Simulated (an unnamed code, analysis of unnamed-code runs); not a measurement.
# H_P in BP (F-43m), charge 0, part 2 of 2

Wanted: the geometry of H_P at charge 0 in BP (F-43m), and the states that it brings. We take a cell of 54 host atoms with 1 P taken out and 1 H put in.

unnamed code; plane-wave PAW DFT, PBE; relaxation and single points of a defect supercell.

So far. Step 2 (Relaxing the atoms, PBE): Among the atoms that came to bonding distance: B29–H10 1.22 Å (from 1.97).

## 3. Levels and charges at this geometry

Level of this step: plane-wave PAW DFT, PBE; single point of a neutral defect supercell on the structure relaxed with PBE; PAW set soft_1 (unnamed code).

The relaxed structure is kept and the sampling changed to a 2×2×2 shifted mesh. This run also reports how far each state near the gap is spread, and the spin density at the nuclei.

The sampling is now a 2×2×2 shifted mesh.

q0_M2.point/input.yaml

```yaml
crystal:
  checkpoint: "../q0_M2.relax_smeared.run"
  host: checkpoint
basis:
  ecutwfc: 420
  xc_grid: 2
hamiltonian:
  xc: pbe
  pseudopotentials: { kind: paw, paw: { folder: soft_1 } }
kpoints:
  mp_grid: { grid: [2, 2, 2], shift: [0.5, 0.5, 0.5] }
magnetization:
  spin_polarized: true
  initial_magnetization: 2
  spin_locking: { lock_magnetization: hard }
scf:
  occupations: { method: fermi_dirac, width: 0.01 }
  max_iter: 80
output:
  forces: true
  eigenvalues: true
  charged_corrections:
    epsilon: 9.31
    static_epsilon: 9.42
    defect_position: [0.25, 0.583333, 0.583333]
  eigenstates: { localisation: true }
  populations: true
  efg: {}
  band_densities: [{ bands: [v1, v1] }, { bands: [c1, c1] }]
  write_density: true
  write_potential: true
  volumetric_format: npy
checkpoint:
  read: "../q0_M2.relax_smeared.run"
  write: "../q0_M2.point.run"
  compress: false
  write_wavefunctions: false
  write_every: 100000
```

The run is started by

```sh
$ dft run input.yaml --threads 4 --pin off --max-ram 7536MiB --backend cpu --events-out ev --progress --plain --runs-dir out
```

Numbers of over 12 decimals in the logs are rounded to 6 here.

The log of the run:

```text
[...]
crystal.checkpoint: the structure is that of <dir>, a `relax` run, at its step 18: its result, under pbe at a charge of 0 e; 54 atoms read, 0 with a starting moment; crystal.structure_sha256 for this input is
[...]
Crystal: 54 atoms, lattice volume = 635.029 Å³
Basis set: ecut = 420 eV, 12339 PW (Γ), exchange–correlation on 144×144×144 points (8 copies of the dense FFT grid, shifted against one another)
Bands: 161, of which v1, the nominal top of the filled ones, is band 106 counted from 1 (105 counted from 0)
Symmetry: 1 space group operations
[...]
k-points: 4 of 8 (time reversal used)
[...]
Starting moments: Σ|m| = 2 μB on 54 of 54 sites; this step starts from the density that it was given
[...]
SCF iter   9: F=-23891.155968 eV  HF=-23891.155968 eV  |F-HF|=1.20e-10  |Δ(HF+E_count)|=  4.55e-10  Δρ=3.49e-7 (↑3.49e-7 ↓2.94e-7)  dr2=3.69e-9  dr2_m=1.28e-10  M=2.000 μB ∫|m|=2.135 μB  ethr=3.97e-11  ⟨swp⟩=9.4  Hψ=6586  notcnv=0
SCF 1 converged in 9 iterations: F = -23891.155968 eV  dr2 = 3.69e-9
[...]
SCF converged after 9 iterations
Stability checked in part: among states of this total moment the steps that led to this state did not find it unstable. No probe was made; neither looks for a lower state of another moment (fixed_total_moment; see scf.lower_state_search)
Magnetization: 2.0000 μB (107.0000 up, 105.0000 down)
Absolute magnetization: 2.1397 μB (∫|ρ↑−ρ↓|, with the PAW one-centre terms)
[...]
Per-site moments (μB) at R_I (Å): [(0.00323551, 0.810173), (-0.000455977, 0.811592), (0.00641208, 0.808843), [... 51 left out ...]
Free energy (F): -23891.155968 eV
[...]
Internal energy: -23891.155831 eV  (E = F + TS)
E sigma→0 (E₀):  -23891.155900 eV
Entropy (-TS):   -0.000136 eV (-0.003 meV/atom)
Fermi energy:    9.629664 (↑ 9.945734, ↓ 8.867645) eV
[...]
--- Forces (eV/Å), atoms counted from 1 ---
  atom   1  B     -0.03412914     0.02174792     0.03924338
  atom   2  P      0.04037912     0.00434670     0.00523758
  [... 1 atom left out ...]
  atom   4  P     -0.17504333     0.47825673     0.02448407
  [... 3 atoms left out ...]
  atom   8  P     -0.35055804    -0.14076389     0.23186913
  [... 1 atom left out ...]
  atom  10  H     -0.04112135    -0.00127277     0.00795937
  [... 6 atoms left out ...]
  atom  17  B     -0.45420845     0.35658253     0.42123206
  [... 4 atoms left out ...]
  atom  22  P     -0.17082356    -0.02193898    -0.47580756
  [... 3 atoms left out ...]
  atom  26  P     -0.32265426    -0.24742669     0.07248955
  [... 2 atoms left out ...]
  atom  29  B      0.49188366    -0.32738326     0.32084160
  [... 3 atoms left out ...]
  atom  33  B      0.43443194     0.21432418    -0.17327764
  [... 1 atom left out ...]
  atom  35  B     -0.45118206    -0.38567521    -0.30901484
  [... 10 atoms left out ...]
  atom  46  P     -0.02816035    -0.03437114    -0.03646820
  [... 8 atoms left out ...]
  max |Σ_I F_I| component: 2.14e-5 eV/Å
--- PAW observables at the nuclei: V_zz in 10²¹ V/m², potentials from the cell's mean, atoms counted from 1 ---
  [... 6 lines on atoms farther from the defect left out ...]
  atom   4  P  V_zz =    -1.091029   η = 0.1073   by run symmetry: allowed
            electrostatic potential = -1495.258110 V   contact ρ = 16109.841251 e/Å³   contact ρ_s (e/Å³): all electrons +0.169967, valence +0.166514
  [... 6 lines on atoms farther from the defect left out ...]
  atom   8  P  V_zz =    +1.016944   η = 0.6323   by run symmetry: allowed
[...]
atom  10  H  V_zz =    +1.739767   η = 0.0039   by run symmetry: allowed
[...]
atom  17  B  V_zz =    +1.676217   η = 0.0496   by run symmetry: allowed
[...]
atom  22  P  V_zz =    -1.226164   η = 0.0376   by run symmetry: allowed
[...]
atom  26  P  V_zz =    +1.243736   η = 0.6704   by run symmetry: allowed
[...]
atom  29  B  V_zz =    -0.890169   η = 0.0306   by run symmetry: allowed
[...]
atom  33  B  V_zz =    +1.700643   η = 0.0182   by run symmetry: allowed
[...]
atom  35  B  V_zz =    +1.440976   η = 0.0374   by run symmetry: allowed
[...]
atom  46  P  V_zz =    -0.641290   η = 0.6845   by run symmetry: allowed
[...]
--- Band table (eV; the first three rows and the last of 8) ---
[...]
[... further k-points left out ...]
--- Löwdin populations: 54 sites ---
  site symbol       q [e]    m [muB]
     0      B      3.6304     0.0065
     1      P      4.3100    -0.0008
  [... 1 atom left out ...]
     3      P      4.2934     0.0138
  [... 3 atoms left out ...]
     7      P      4.2906    -0.0063
  [... 1 atom left out ...]
     9      H      0.9232     0.0074
  [... 6 atoms left out ...]
    16      B      3.5197     0.4853
  [... 4 atoms left out ...]
    21      P      4.2926     0.0114
  [... 3 atoms left out ...]
    25      P      4.2870    -0.0124
  [... 2 atoms left out ...]
    28      B      3.6549     0.0530
  [... 3 atoms left out ...]
    32      B      3.5146     0.4718
  [... 1 atom left out ...]
    34      B      3.5382     0.5338
  [... 10 atoms left out ...]
    45      P      4.2870    -0.0072
  [... 8 atoms left out ...]
  spilling = 0.008202 (of n_electrons = 212.000000)
--- Band densities, each state counted as filled ---
  window                                       electrons  max residual (eV)  cut levels
  bands: [v1, v1]                    1.000000 + 1.000000             3.8e-4           0
  bands: [c1, c1]                    1.000000 + 1.000000             3.2e-4           0
```

It took 80 s on 4 threads of Arm Neoverse V1, shared host; peak memory 2.4 GiB; 5.3 min of CPU time.

Under PBE at a 2×2×2 shifted mesh the largest force component on this structure is 0.49 eV/Å, so it isn't at rest in these settings.

States next to the filling edge at the first k-point, on the run's own zero (eigenstates.tsv). The participation number counts the atoms that a state is spread over, of 54; bands count from 0.

```
spin  band  energy (eV)  occupation  participation  largest share on  share
down    99        7.406        1.00           43.1               B49   0.04
down   100        7.599        1.00           47.7               B23   0.03
down   101        7.634        1.00           45.5                P8   0.04
down   102        7.676        1.00           48.2                B9   0.03
down   103        8.346        1.00           48.0                B9   0.03
down   104        8.365        1.00           48.0               B33   0.03
down   105        9.639        0.00           17.4               B35   0.14
down   106       10.369        0.00           25.1               B35   0.13
down   107       10.448        0.00           44.3               B33   0.07
down   108       10.559        0.00           51.7               P50   0.03
down   109       10.722        0.00           45.7               B35   0.05
  up   101        7.594        1.00           44.9               B45   0.04
  up   102        7.626        1.00           45.7                B9   0.04
  up   103        8.249        1.00           44.0               B17   0.05
  up   104        8.300        1.00           46.0                B9   0.03
  up   105        9.072        1.00           17.1               B35   0.16
  up   106        9.767        1.00           11.0               B35   0.25
  up   107       10.087        0.00           11.4               B33   0.22
  up   108       10.529        0.00           51.4               P50   0.03
  up   109       10.573        0.00           47.7               B33   0.04
  up   110       10.611        0.00           49.6               P30   0.03
  up   111       10.836        0.00           43.7               P54   0.03
```

Under PBE at the first k-point of a 2×2×2 shifted mesh, the highest filled state is spin up, spread over 11 of 54 atoms, and the lowest empty one, 0.13 eV below it, is spin down, spread over 17 of 54 atoms.

Löwdin populations of the atoms near the centre, and their excess over far atoms of the same element, which can also hold differences between inequivalent host sites (the log counts sites from 0):

```
atom  distance from the centre (Å)  electrons  excess
 H10                          0.81      0.923       -
 B29                          2.03      3.655   0.036
 B33                          2.27      3.515  -0.104
 B35                          2.33      3.538  -0.081
 B17                          2.33      3.520  -0.099
  P4                          3.20      4.293  -0.015
 P22                          3.20      4.293  -0.016
  P8                          3.20      4.291  -0.018
```

The largest moments in the atoms' spheres: B35 0.19, B17 0.17, B33 0.17, B31 0.03, B53 0.03, B49 0.02 μB.

Isotropic hyperfine couplings from the contact spin densities (Fermi contact term with core polarisation, no dipolar part), the largest:

```
atom  isotope  distance from the centre (Å)  contact spin density (e/Å³)  A (MHz)
 H10       1H                          0.81                       0.0935     31.0
 B35      11B                          2.33                        0.269     28.6
 B33      11B                          2.27                        0.267     28.4
 B17      11B                          2.33                        0.242     25.7
 B49      11B                          4.95                        0.230     24.5
 B31      11B                          4.96                        0.221     23.5
 B53      11B                          4.95                        0.216     22.9
  P4      31P                          3.20                        0.170     22.8
 B29      11B                          2.03                        0.201     21.3
 P22      31P                          3.20                        0.150     20.2
```

Spin density in the bc plane at fractional x = 0.250, through the centre, with atoms of P and H within 0.45 Å of it.

Ten even steps from '_' (-0.007 e/Å³) to '@' (0.075 e/Å³), each cell a mean:
```
____..........______........__..::::::....____________
______........__________________........______________
______........__....__________________________________
__________..........________....______......__________
____________..........____....::::..__..::....____..__
______________..........__....::==++--..::::....__....
............__......::::......::++%%%%==....::..__....
::..................--==--::....--**@@%%--......__..::
--::................::--==--....::==**##++::______..::
--::..........__........::::..__..::--====--______..::
........__....__....................::::::::..______..
____..____________....____......::::::::::....________
__________________________....::--====--::....______..
....______________________....::==####++--::..____....
......______________....____..::==##@@%%++::..______..
......______________......____..::==****==::________..
......______________........________......__________..
__________________________..__________......__________
______________________________..........::::....__....
::..________________________....::..............__..::
::::..______________________....::::..........____..::
::::....____________________....::::::..__________..::
::::....__________......____....::--::....________....
............______........____..::--::....__________..
```
Columns run along b (9.6 Å), rows up along c (9.6 Å). Atoms in or near the plane, at fractional coordinates: P at (0.25, 0.25), P at (0.25, 0.58), P at (0.25, 0.92), P at (0.58, 0.25), H at (0.48, 0.62), P at (0.58, 0.92), P at (0.92, 0.25), P at (0.92, 0.58), P at (0.92, 0.92).

Electrostatic potential energy in the bc plane at fractional x = 0.250, through the centre, with atoms of P and H within 0.45 Å of it. With pseudopotentials it is smooth inside the atoms' cores, unlike the true potential.

Values in eV, 13 rows by 16 columns, each cell a mean:
```
  2   6  -5 -37 -32  -4   5   2 -30 -37 -13   4   5 -17 -38 -23
 -7   9   7 -18 -36 -19   7   9  -8 -33 -29   3  10   1 -28 -36
  3  10  11   9   1   1   9  12  11   4  -1   5  10  11   6  -2
 -2   6   7   6   6   0   6  11  12  12   8   3   6   6   6   5
  1   3  -4 -29 -19   1   5  -1   2  12  12   9   6 -14 -30 -11
 -5   9   3 -29 -39 -18   8  11   8  12  13  13  11  -6 -36 -38
 -2   9  11   3 -12  -8   8  12  13  13  13  13  13  10  -2 -14
  2   8   9   9   7   2   6   9   9  11   9  10  11   9   9   5
 -2   2  -1 -17  -6   0  -1   2 -16 -12   3   2   5  -8 -17  -2
 -1   8  -2 -36 -38 -11   7   4 -27 -40 -23   4   6 -13 -39 -34
 -5   9   9  -6 -26 -15   7  10   2 -21 -22   3  10   7 -14 -27
  4   9  10  10   6   3   8  10  10   8   4   6  10  10   9   4
 -4   3   3  -4   3  -2   0   5  -3   1   2  -2   5   0  -1   4
```
Columns run along b (9.6 Å; values clipped at the 3rd and 97th percentile), rows up along c (9.6 Å). Atoms in or near the plane, at fractional coordinates: P at (0.25, 0.25), P at (0.25, 0.58), P at (0.25, 0.92), P at (0.58, 0.25), H at (0.48, 0.62), P at (0.58, 0.92), P at (0.92, 0.25), P at (0.92, 0.58), P at (0.92, 0.92).

Valence density in the bc plane at fractional x = 0.250, through the centre, with atoms of P and H within 0.45 Å of it. It is the smooth field of the valence electrons, not physical close to the nuclei.

Ten even steps from '0' (0.31 × 1e-1 e/Å³) to '9' (8.71 × 1e-1 e/Å³), each cell a mean:
```
655797578655797588655797588
743477127743477227643477227
632236435631235435631236435
631013688631013589731013688
631001368631000258742001368
642111245542000024653111235
554322345554210002344433335
555666666556741000235676666
655797588645894100013697578
743477237633464100001377227
632236435631111100000135435
631013688631000000000013678
631001368731000000000001368
642111245642100011110001235
554322345554332222222222345
555666666555666665444565666
655797578655797478655797578
743477237743477227754587227
632236435631236535642246535
631013688631013688631113688
631001368631001367631001368
642111235642111235542101235
554332345554322345554322334
556666666555666666555666666
```
Columns run along b (9.6 Å), rows up along c (9.6 Å). Atoms in or near the plane, at fractional coordinates: P at (0.25, 0.25), P at (0.25, 0.58), P at (0.25, 0.92), P at (0.58, 0.25), H at (0.48, 0.62), P at (0.58, 0.92), P at (0.92, 0.25), P at (0.92, 0.58), P at (0.92, 0.92).

From the caveats of place-levels on the PBE run of this state at a 2×2×2 shifted mesh, each cut to its opening words:

- charge 0 (2 μB): its moments are held at its close (magnetization.spin_locking), by a field of 0.261 eV a Bohr magneton, and its energy and levels are of the state that this [...]

## 4. Summary of results

```yaml
charge: 0
total_moment: 2.00 μB, locked in the input
energy_over_the_lowest_state_of_this_charge_uncorrected: 0.50 eV
energy_gained_in_the_first_finished_relaxation_of_this_state_as_set_up: 3.45 eV, from the randomly displaced start
largest_displacement_from_the_ideal_sites: 0.82 Å
neighbours_of_h10: B 1.22, P 2.57, P 2.59, P 2.59, B 2.69, B 2.71, B 2.71 Å
move_of_h10_off_its_site: 0.82 Å
highest_filled_state_at_the_first_k_point: spin up, spread over 11 of 54 atoms
lowest_empty_state_at_the_first_k_point: 0.13 eV below it, spin down, spread over 17 of 54 atoms
```

In words: At charge 0 the cell relaxes by 3.45 eV from its start (a figure that depends in part on that start) in its first finished relaxation; after the last one (PBE) atoms stand up to 0.82 Å from the ideal sites; at the first k-point the highest filled state is spread over 11 of 54 atoms and the lowest empty one lies 0.13 eV below it. place-levels (PBE) holds charge 0 at 0 μB (lowest) and 2 μB (0.50 eV over the lowest), and puts (+1/0) at 0.24 eV above the valence top, with a gap of 1.25 eV. Another run of this charge, with another spin or start, lies 0.50 eV lower under PBE at a 2×2×2 shifted mesh, so this is not the ground state. The energy fell by 3.450 eV from the randomly displaced start; against the sites as typed, H10 ends farthest off, by 0.82 Å, once the mean shift is taken out. H10 ends 0.81 Å from where it was put, so the defect's name tells the start alone. What this leaves open: PBE makes the gap too small and tends to spread out bound carriers; force components of up to 0.49 eV/Å remain in a run at the final settings.

[Logs are printed without paths, hosts, clocks, repeated set-up lines and the standing remarks that a program may print on its own settings, such as how far it seeks lower states.]

[Hosts, paths, dates, database ids (printed as entryN), source tags and the programs' standing remarks are cut or masked in the printed files.]

[A defect's name tells the site on which it was built; relaxed atoms can leave that site.]

[For some hosts the program warned that the k-mesh of the response run may be too coarse for force constants and the static dielectric constant; such warnings are not shown here.]
